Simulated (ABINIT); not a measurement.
**Beyond one shot: NaHO (R3m)**

How far does self-consistency move the gap of NaHO (R3m)?

Main program and level: ABINIT 10.8.3; LDA and many-body steps on it, plane waves.

Most raw output is cut from this account.

### Step 1. Starting point

The structure is trigonal, space group R3m (No. 160). Conventional cell: a = 3.811 Å, b = 3.811 Å, c = 7.622 Å, α = 90.00°, β = 90.00°, γ = 120.00°. Nearest to Na lie 3 H at 2.26 Å and 6 O at 2.44 to 2.65 Å. Nearest to H lie 1 O at 0.97 Å and 3 Na at 2.26 Å. Nearest to O lie 1 H at 0.97 Å and 6 Na at 2.44 to 2.65 Å. Farther neighbours and most contacts between anions are not listed.

The cell and positions are those that the Materials Project relaxed with its own functionals (PBE, PBE+U or r2SCAN), kept fixed.

### Step 2. Empty states on the mesh, 4×4×4 mesh, 33 bands

This step: ABINIT 10.8.3; DFT, LDA, plane waves, norm-conserving pseudopotentials.

The sums over transitions need many empty states on a uniform mesh; this step solves for them.

run.abi reads:

```
acell 3*1.0 Angstrom
rprim 
  1.905653384186 1.100229494321 2.540512334809
  -1.905653384186 1.100229494321 2.540512334809
  0.000000000000 -2.200458988704 2.540512334782
ntypat 3
znucl 11 1 8
natom 3
typat 1 2 3
xred 
  0.014030000000 0.014030000000 0.014030000000
  0.613306000000 0.613306000000 0.613306000000
  0.485869000000 0.485869000000 0.485869000000
pp_dirpath "pseudos"
pseudos "Na.upf, H.upf, O.upf"
ecut 38
ngkpt 4 4 4
nshiftk 1
shiftk 0 0 0
kptopt 1
chksymbreak 0
iscf -2
irdden 1
istwfk *1
nband 33
nbdbuf 4
tolwfr 1e-09
nstep 60
prtvol 0
indata_prefix "in"
outdata_prefix "out"
tmpdata_prefix "tmp"
```

Run with:

```console
$ OMP_NUM_THREADS=1 mpirun -n 4 abinit run.abi > log
```

Wall time 5.4 s (4 MPI ranks of Intel Xeon Platinum 8488C (Sapphire Rapids), shared host); peak memory 0.29 GiB.

Numbers from this step:

| Quantity | Value |
| --- | --- |
| gap | 3.075 eV |
| k of the valence top | 0, 0, 0 |
| k of the conduction bottom | 0, 0, 0 |
| least direct gap | 3.075 eV |
| k points computed | 13 |
| lowest point of the top converged band, above the valence top | 39.31 eV |

On this mesh the gap is 3.075 eV.

The density comes from a self-consistent run that is not shown.

### Step 3. Screening, 4×4×4 mesh, 29 bands, screening to 106.1 eV

The RPA dielectric matrix is built and inverted for each q.

This step: RPA screening on LDA, plane waves, norm-conserving pseudopotentials.

run.abi: that of step 2 with these lines changed.

```diff
@@ -21,10 +21,11 @@
 chksymbreak 0
-iscf -2
-irdden 1
 istwfk *1
-nband 33
-nbdbuf 4
-tolwfr 1e-09
-nstep 60
-prtvol 0
+occopt 1
+irdwfk 1
+optdriver 3
+nband 29
+ecuteps 3.9
+inclvkb 2
+awtr 1
+symchi 1
 indata_prefix "in"
```

Wall time 7 s (4 MPI ranks); peak memory 0.47 GiB; 27 s of CPU time.

This step gave:

* ε∞ with local fields, on this mesh, along the program's q direction: 2.350
* the same without local fields: 2.561
* plasma frequency: 26.27 eV
* plane waves in the screening matrix: 77

Local fields lower ε∞ by 8 %. On a Γ-centred mesh this coarse the value itself is usually too large, while a short band sum pulls it down.

### Step 4. G0W0

The self-energy is evaluated for the states that the input lists, and the levels follow from it, in one-shot runs by the linearised quasiparticle equation.

This step: G0W0 on LDA, plane waves, norm-conserving pseudopotentials.

run.abi: that of step 3 with these lines changed.

```diff
@@ -24,8 +24,15 @@
 irdwfk 1
-optdriver 3
+optdriver 4
 nband 29
+gwcalctyp 0
+ecutsigx 38
+symsigma 1
+nkptgw 1
+kptgw 
+  0.0000000000 0.0000000000 0.0000000000
+bdgw 
+  7 11
 ecuteps 3.9
-inclvkb 2
-awtr 1
-symchi 1
+irdscr 1
+ppmodel 1
 indata_prefix "in"
```

Elapsed: 2.4 s, on 4 MPI ranks; peak memory 0.12 GiB.

This step gave:

| Quantity | Value |
| --- | --- |
| G0W0 gap on the points computed | 5.981 eV |
| starting gap on the mesh | 3.075 eV |
| k of the valence top | 0, 0, 0 |
| k of the conduction bottom | 0, 0, 0 |
| Z at the valence top | 0.789 |
| Z at the conduction bottom | 0.865 |
| least direct G0W0 gap on the computed points | 5.981 eV |

The gap on the mesh goes from 3.07 eV to 5.98 eV, a correction of +2.91 eV.

### Step 5. evGW0, cycle 1

This step: evGW0 on LDA, plane waves, norm-conserving pseudopotentials.

run.abi: that of step 4 with these lines changed.

```diff
@@ -26,10 +26,34 @@
 nband 29
-gwcalctyp 0
+gwcalctyp 10
 ecutsigx 38
 symsigma 1
-nkptgw 1
+nkptgw 13
 kptgw 
   0.0000000000 0.0000000000 0.0000000000
+  0.2500000000 0.0000000000 0.0000000000
+  0.5000000000 0.0000000000 0.0000000000
+  0.2500000000 0.2500000000 0.0000000000
+  0.5000000000 0.2500000000 0.0000000000
+  -0.2500000000 0.2500000000 0.0000000000
+  0.5000000000 0.5000000000 0.0000000000
+  0.2500000000 0.2500000000 0.2500000000
+  0.5000000000 0.2500000000 0.2500000000
+  -0.2500000000 0.2500000000 0.2500000000
+  0.5000000000 0.5000000000 0.2500000000
+  -0.2500000000 0.5000000000 0.2500000000
+  0.5000000000 0.5000000000 0.5000000000
 bdgw 
-  7 11
+  1 12
+  1 12
+  1 12
+  1 12
+  1 12
+  1 12
+  1 12
+  1 12
+  1 12
+  1 12
+  1 12
+  1 12
+  1 12
 ecuteps 3.9
```

It took 25 s on 4 MPI ranks; peak memory 0.85 GiB; 1.7 min of CPU time.

This step gave:

* quasiparticle gap on the mesh: 6.571 eV
* gap of the density functional on the mesh: 3.075 eV
* k of the valence top: 0, 0, 0
* k of the conduction bottom: 0, 0, 0
* Z at the valence top: 0.789
* Z at the conduction bottom: 0.865
* least direct quasiparticle gap on the computed points: 6.571 eV

Against G0W0 in ABINIT (4×4×4 mesh, 29 bands, screening to 106.1 eV, Godby-Needs plasmon pole), the gap moves by +0.590 eV. This first cycle still uses the starting levels; it takes the full correction, at all points of the mesh, and its linearised value is 5.981 eV.

### Step 6. evGW0, cycle 2

The corrected levels of the last cycle go back in.

run.abi: that of step 5 with these lines changed.

```diff
@@ -61,2 +61,3 @@
 ppmodel 1
+irdqps 1
 indata_prefix "in"
```

Run time: 26 s. Hardware: 4 MPI ranks; peak memory 0.85 GiB; 1.7 min of CPU time.

Numbers from this step:

```yaml
quasiparticle_gap_on_the_mesh: 6.464 eV
gap_of_the_density_functional_on_the_mesh: 3.075 eV
k_of_the_valence_top: 0, 0, 0
k_of_the_conduction_bottom: 0, 0, 0
least_direct_quasiparticle_gap_on_the_computed_points: 6.464 eV
```

Against the cycle before, the gap moves by −0.107 eV.

### Step 7. evGW0, cycle 3

run.abi is that of step 6.

Run time: 26 s. Hardware: 4 MPI ranks; peak memory 0.85 GiB; 1.7 min of CPU time.

Numbers from this step:

- quasiparticle gap on the mesh: 6.459 eV
- gap of the density functional on the mesh: 3.075 eV
- k of the valence top: 0, 0, 0
- k of the conduction bottom: 0, 0, 0
- least direct quasiparticle gap on the computed points: 6.459 eV

Against the cycle before, the gap moves by −0.005 eV.

### Step 8. Screening, 4×4×4 mesh, 29 bands, screening to 106.1 eV

This step: RPA screening on LDA, plane waves, norm-conserving pseudopotentials.

run.abi reads:

```
acell 3*1.0 Angstrom
rprim 
  1.905653384186 1.100229494321 2.540512334809
  -1.905653384186 1.100229494321 2.540512334809
  0.000000000000 -2.200458988704 2.540512334782
ntypat 3
znucl 11 1 8
natom 3
typat 1 2 3
xred 
  0.014030000000 0.014030000000 0.014030000000
  0.613306000000 0.613306000000 0.613306000000
  0.485869000000 0.485869000000 0.485869000000
pp_dirpath "pseudos"
pseudos "Na.upf, H.upf, O.upf"
ecut 38
ngkpt 4 4 4
nshiftk 1
shiftk 0 0 0
kptopt 1
chksymbreak 0
istwfk *1
occopt 1
irdwfk 1
optdriver 3
nband 29
ecuteps 3.9
inclvkb 2
awtr 1
symchi 1
gwcalctyp 10
mbpt_sciss 3.844 eV
nqptdm 1
qptdm 
  0 0 0
indata_prefix "in"
outdata_prefix "out"
tmpdata_prefix "tmp"
```

It took 2.4 s on 4 MPI ranks; peak memory 0.13 GiB.

Numbers from this step:

| Property | Result |
| --- | --- |
| ε∞ with local fields, on this mesh, along the program's q direction | 1.985 |
| the same without local fields | 2.121 |
| plasma frequency | 26.27 eV |
| plane waves in the screening matrix | 77 |

This screening uses the functional's bands under a rigid shift, the mean opening of the cycle before.

### Step 9. Screening, 4×4×4 mesh, 29 bands, screening to 106.1 eV

This step: RPA screening on LDA from quasiparticle energies, plane waves, norm-conserving pseudopotentials.

run.abi: that of step 8 with these lines changed.

```diff
@@ -30,7 +30,18 @@
 symchi 1
+irdqps 1
 gwcalctyp 10
-mbpt_sciss 3.844 eV
-nqptdm 1
+nqptdm 12
 qptdm 
-  0 0 0
+  0.2500000000 0.0000000000 0.0000000000
+  0.5000000000 0.0000000000 0.0000000000
+  0.2500000000 0.2500000000 0.0000000000
+  0.5000000000 0.2500000000 0.0000000000
+  -0.2500000000 0.2500000000 0.0000000000
+  0.5000000000 0.5000000000 0.0000000000
+  0.2500000000 0.2500000000 0.2500000000
+  0.5000000000 0.2500000000 0.2500000000
+  -0.2500000000 0.2500000000 0.2500000000
+  0.5000000000 0.5000000000 0.2500000000
+  -0.2500000000 0.5000000000 0.2500000000
+  0.5000000000 0.5000000000 0.5000000000
 indata_prefix "in"
```

mrgscr.stdin reads:

```
2
merged
q0_SCR
out_SCR
1
```

Run with:

```console
$ OMP_NUM_THREADS=1 mpirun -n 4 abinit run.abi > log; mrgscr < mrgscr.stdin
```

Wall time 6.6 s (4 MPI ranks); peak memory 0.44 GiB; 26 s of CPU time.

Numbers from this step:

- plasma frequency: 26.27 eV
- plane waves in the screening matrix: 77

This screening reads the quasiparticle levels of the cycle before.

### Step 10. evGW, cycle 1

This step: evGW on LDA, plane waves, norm-conserving pseudopotentials.

run.abi: that of step 9 with these lines changed.

```diff
@@ -24,12 +24,10 @@
 irdwfk 1
-optdriver 3
+optdriver 4
 nband 29
-ecuteps 3.9
-inclvkb 2
-awtr 1
-symchi 1
-irdqps 1
 gwcalctyp 10
-nqptdm 12
-qptdm 
+ecutsigx 38
+symsigma 1
+nkptgw 13
+kptgw 
+  0.0000000000 0.0000000000 0.0000000000
   0.2500000000 0.0000000000 0.0000000000
@@ -46,2 +44,20 @@
   0.5000000000 0.5000000000 0.5000000000
+bdgw 
+  1 12
+  1 12
+  1 12
+  1 12
+  1 12
+  1 12
+  1 12
+  1 12
+  1 12
+  1 12
+  1 12
+  1 12
+  1 12
+ecuteps 3.9
+irdscr 1
+ppmodel 1
+irdqps 1
 indata_prefix "in"
```

Run with:

```console
$ OMP_NUM_THREADS=1 mpirun -n 4 abinit run.abi > log
```

It took 25 s on 4 MPI ranks; peak memory 0.85 GiB.

Numbers from this step:

```
quasiparticle gap on the mesh                         : 7.342 eV
gap of the density functional on the mesh             : 3.075 eV
k of the valence top                                  : 0, 0, 0
k of the conduction bottom                            : 0, 0, 0
least direct quasiparticle gap on the computed points : 7.342 eV
```

Against G0W0 in ABINIT (4×4×4 mesh, 29 bands, screening to 106.1 eV, Godby-Needs plasmon pole), the gap moves by +1.361 eV.

### Step 11. Screening, 4×4×4 mesh, 29 bands, screening to 106.1 eV

This step: RPA screening on LDA, plane waves, norm-conserving pseudopotentials.

run.abi reads:

```
acell 3*1.0 Angstrom
rprim 
  1.905653384186 1.100229494321 2.540512334809
  -1.905653384186 1.100229494321 2.540512334809
  0.000000000000 -2.200458988704 2.540512334782
ntypat 3
znucl 11 1 8
natom 3
typat 1 2 3
xred 
  0.014030000000 0.014030000000 0.014030000000
  0.613306000000 0.613306000000 0.613306000000
  0.485869000000 0.485869000000 0.485869000000
pp_dirpath "pseudos"
pseudos "Na.upf, H.upf, O.upf"
ecut 38
ngkpt 4 4 4
nshiftk 1
shiftk 0 0 0
kptopt 1
chksymbreak 0
istwfk *1
occopt 1
irdwfk 1
optdriver 3
nband 29
ecuteps 3.9
inclvkb 2
awtr 1
symchi 1
gwcalctyp 10
mbpt_sciss 4.799 eV
nqptdm 1
qptdm 
  0 0 0
indata_prefix "in"
outdata_prefix "out"
tmpdata_prefix "tmp"
```

The job ended after 2.5 s (4 MPI ranks; peak memory 0.12 GiB).

Numbers from this step:

```
ε∞ with local fields, on this mesh, along the program's q direction : 1.927
the same without local fields                                       : 2.052
plasma frequency                                                    : 26.27 eV
plane waves in the screening matrix                                 : 77
```

This screening uses the functional's bands under a rigid shift, the mean opening of the cycle before.

### Step 12. Screening, 4×4×4 mesh, 29 bands, screening to 106.1 eV

This step: RPA screening on LDA from quasiparticle energies, plane waves, norm-conserving pseudopotentials.

run.abi: that of step 11 with these lines changed.

```diff
@@ -30,7 +30,18 @@
 symchi 1
+irdqps 1
 gwcalctyp 10
-mbpt_sciss 4.799 eV
-nqptdm 1
+nqptdm 12
 qptdm 
-  0 0 0
+  0.2500000000 0.0000000000 0.0000000000
+  0.5000000000 0.0000000000 0.0000000000
+  0.2500000000 0.2500000000 0.0000000000
+  0.5000000000 0.2500000000 0.0000000000
+  -0.2500000000 0.2500000000 0.0000000000
+  0.5000000000 0.5000000000 0.0000000000
+  0.2500000000 0.2500000000 0.2500000000
+  0.5000000000 0.2500000000 0.2500000000
+  -0.2500000000 0.2500000000 0.2500000000
+  0.5000000000 0.5000000000 0.2500000000
+  -0.2500000000 0.5000000000 0.2500000000
+  0.5000000000 0.5000000000 0.5000000000
 indata_prefix "in"
```

mrgscr.stdin is that of step 9.

Run with:

```console
$ OMP_NUM_THREADS=1 mpirun -n 4 abinit run.abi > log; mrgscr < mrgscr.stdin
```

Elapsed: 6.8 s, on 4 MPI ranks; peak memory 0.45 GiB; 26 s of CPU time.

This step gave:

| Property | Result |
| --- | --- |
| plasma frequency | 26.27 eV |
| plane waves in the screening matrix | 77 |

This screening reads the quasiparticle levels of the cycle before.

### Step 13. evGW, cycle 2

This step: evGW on LDA, plane waves, norm-conserving pseudopotentials.

run.abi: that of step 12 with these lines changed.

```diff
@@ -24,12 +24,10 @@
 irdwfk 1
-optdriver 3
+optdriver 4
 nband 29
-ecuteps 3.9
-inclvkb 2
-awtr 1
-symchi 1
-irdqps 1
 gwcalctyp 10
-nqptdm 12
-qptdm 
+ecutsigx 38
+symsigma 1
+nkptgw 13
+kptgw 
+  0.0000000000 0.0000000000 0.0000000000
   0.2500000000 0.0000000000 0.0000000000
@@ -46,2 +44,20 @@
   0.5000000000 0.5000000000 0.5000000000
+bdgw 
+  1 12
+  1 12
+  1 12
+  1 12
+  1 12
+  1 12
+  1 12
+  1 12
+  1 12
+  1 12
+  1 12
+  1 12
+  1 12
+ecuteps 3.9
+irdscr 1
+ppmodel 1
+irdqps 1
 indata_prefix "in"
```

Run with:

```console
$ OMP_NUM_THREADS=1 mpirun -n 4 abinit run.abi > log
```

It took 26 s on 4 MPI ranks; peak memory 0.85 GiB.

Numbers from this step:

* quasiparticle gap on the mesh: 7.488 eV
* gap of the density functional on the mesh: 3.075 eV
* k of the valence top: 0, 0, 0
* k of the conduction bottom: 0, 0, 0
* least direct quasiparticle gap on the computed points: 7.488 eV

Against the cycle before, the gap moves by +0.146 eV.

### Step 14. Screening, 4×4×4 mesh, 29 bands, screening to 106.1 eV

This step: RPA screening on LDA, plane waves, norm-conserving pseudopotentials.

run.abi reads:

```
acell 3*1.0 Angstrom
rprim 
  1.905653384186 1.100229494321 2.540512334809
  -1.905653384186 1.100229494321 2.540512334809
  0.000000000000 -2.200458988704 2.540512334782
ntypat 3
znucl 11 1 8
natom 3
typat 1 2 3
xred 
  0.014030000000 0.014030000000 0.014030000000
  0.613306000000 0.613306000000 0.613306000000
  0.485869000000 0.485869000000 0.485869000000
pp_dirpath "pseudos"
pseudos "Na.upf, H.upf, O.upf"
ecut 38
ngkpt 4 4 4
nshiftk 1
shiftk 0 0 0
kptopt 1
chksymbreak 0
istwfk *1
occopt 1
irdwfk 1
optdriver 3
nband 29
ecuteps 3.9
inclvkb 2
awtr 1
symchi 1
gwcalctyp 10
mbpt_sciss 4.953 eV
nqptdm 1
qptdm 
  0 0 0
indata_prefix "in"
outdata_prefix "out"
tmpdata_prefix "tmp"
```

Run time: 2.4 s. Hardware: 4 MPI ranks; peak memory 0.13 GiB; 8.8 s of CPU time.

This step gave:

```
ε∞ with local fields, on this mesh, along the program's q direction : 1.919
the same without local fields                                       : 2.042
plasma frequency                                                    : 26.27 eV
plane waves in the screening matrix                                 : 77
```

This screening uses the functional's bands under a rigid shift, the mean opening of the cycle before.

### Step 15. Screening, 4×4×4 mesh, 29 bands, screening to 106.1 eV

This step: RPA screening on LDA from quasiparticle energies, plane waves, norm-conserving pseudopotentials.

run.abi: that of step 14 with these lines changed.

```diff
@@ -30,7 +30,18 @@
 symchi 1
+irdqps 1
 gwcalctyp 10
-mbpt_sciss 4.953 eV
-nqptdm 1
+nqptdm 12
 qptdm 
-  0 0 0
+  0.2500000000 0.0000000000 0.0000000000
+  0.5000000000 0.0000000000 0.0000000000
+  0.2500000000 0.2500000000 0.0000000000
+  0.5000000000 0.2500000000 0.0000000000
+  -0.2500000000 0.2500000000 0.0000000000
+  0.5000000000 0.5000000000 0.0000000000
+  0.2500000000 0.2500000000 0.2500000000
+  0.5000000000 0.2500000000 0.2500000000
+  -0.2500000000 0.2500000000 0.2500000000
+  0.5000000000 0.5000000000 0.2500000000
+  -0.2500000000 0.5000000000 0.2500000000
+  0.5000000000 0.5000000000 0.5000000000
 indata_prefix "in"
```

mrgscr.stdin is that of step 12.

Run with:

```console
$ OMP_NUM_THREADS=1 mpirun -n 4 abinit run.abi > log; mrgscr < mrgscr.stdin
```

Elapsed: 6.8 s, on 4 MPI ranks; peak memory 0.44 GiB.

This step gave:

```yaml
plasma_frequency: 26.27 eV
plane_waves_in_the_screening_matrix: 77
```

This screening reads the quasiparticle levels of the cycle before.

(Part 1 of 2 ends here.)

[Paths, hosts, dates, memory and timing lines, banners, echoed tables and standing remarks are left out of the program output.]

[Logs are printed without paths, hosts, clocks, repeated set-up lines and the standing remarks that a program may print on its own settings, such as how far it seeks lower states.]

[Runs of the session that timed out or met a known fault of the program may be left out.]

[Hosts, paths, dates, database ids (printed as entryN), source tags and the programs' standing remarks are cut or masked in the printed files.]

[G0W0 gaps are taken among the corrected bands and points alone; a level outside them can change the order at an edge.]

[Where the unnamed code stands beside ABINIT at settings called matched, ABINIT's density can come from a denser mesh and the files from another edition; pairs whose starting gaps differed by over 0.03 eV were left out, so agreement reads better than it is.]
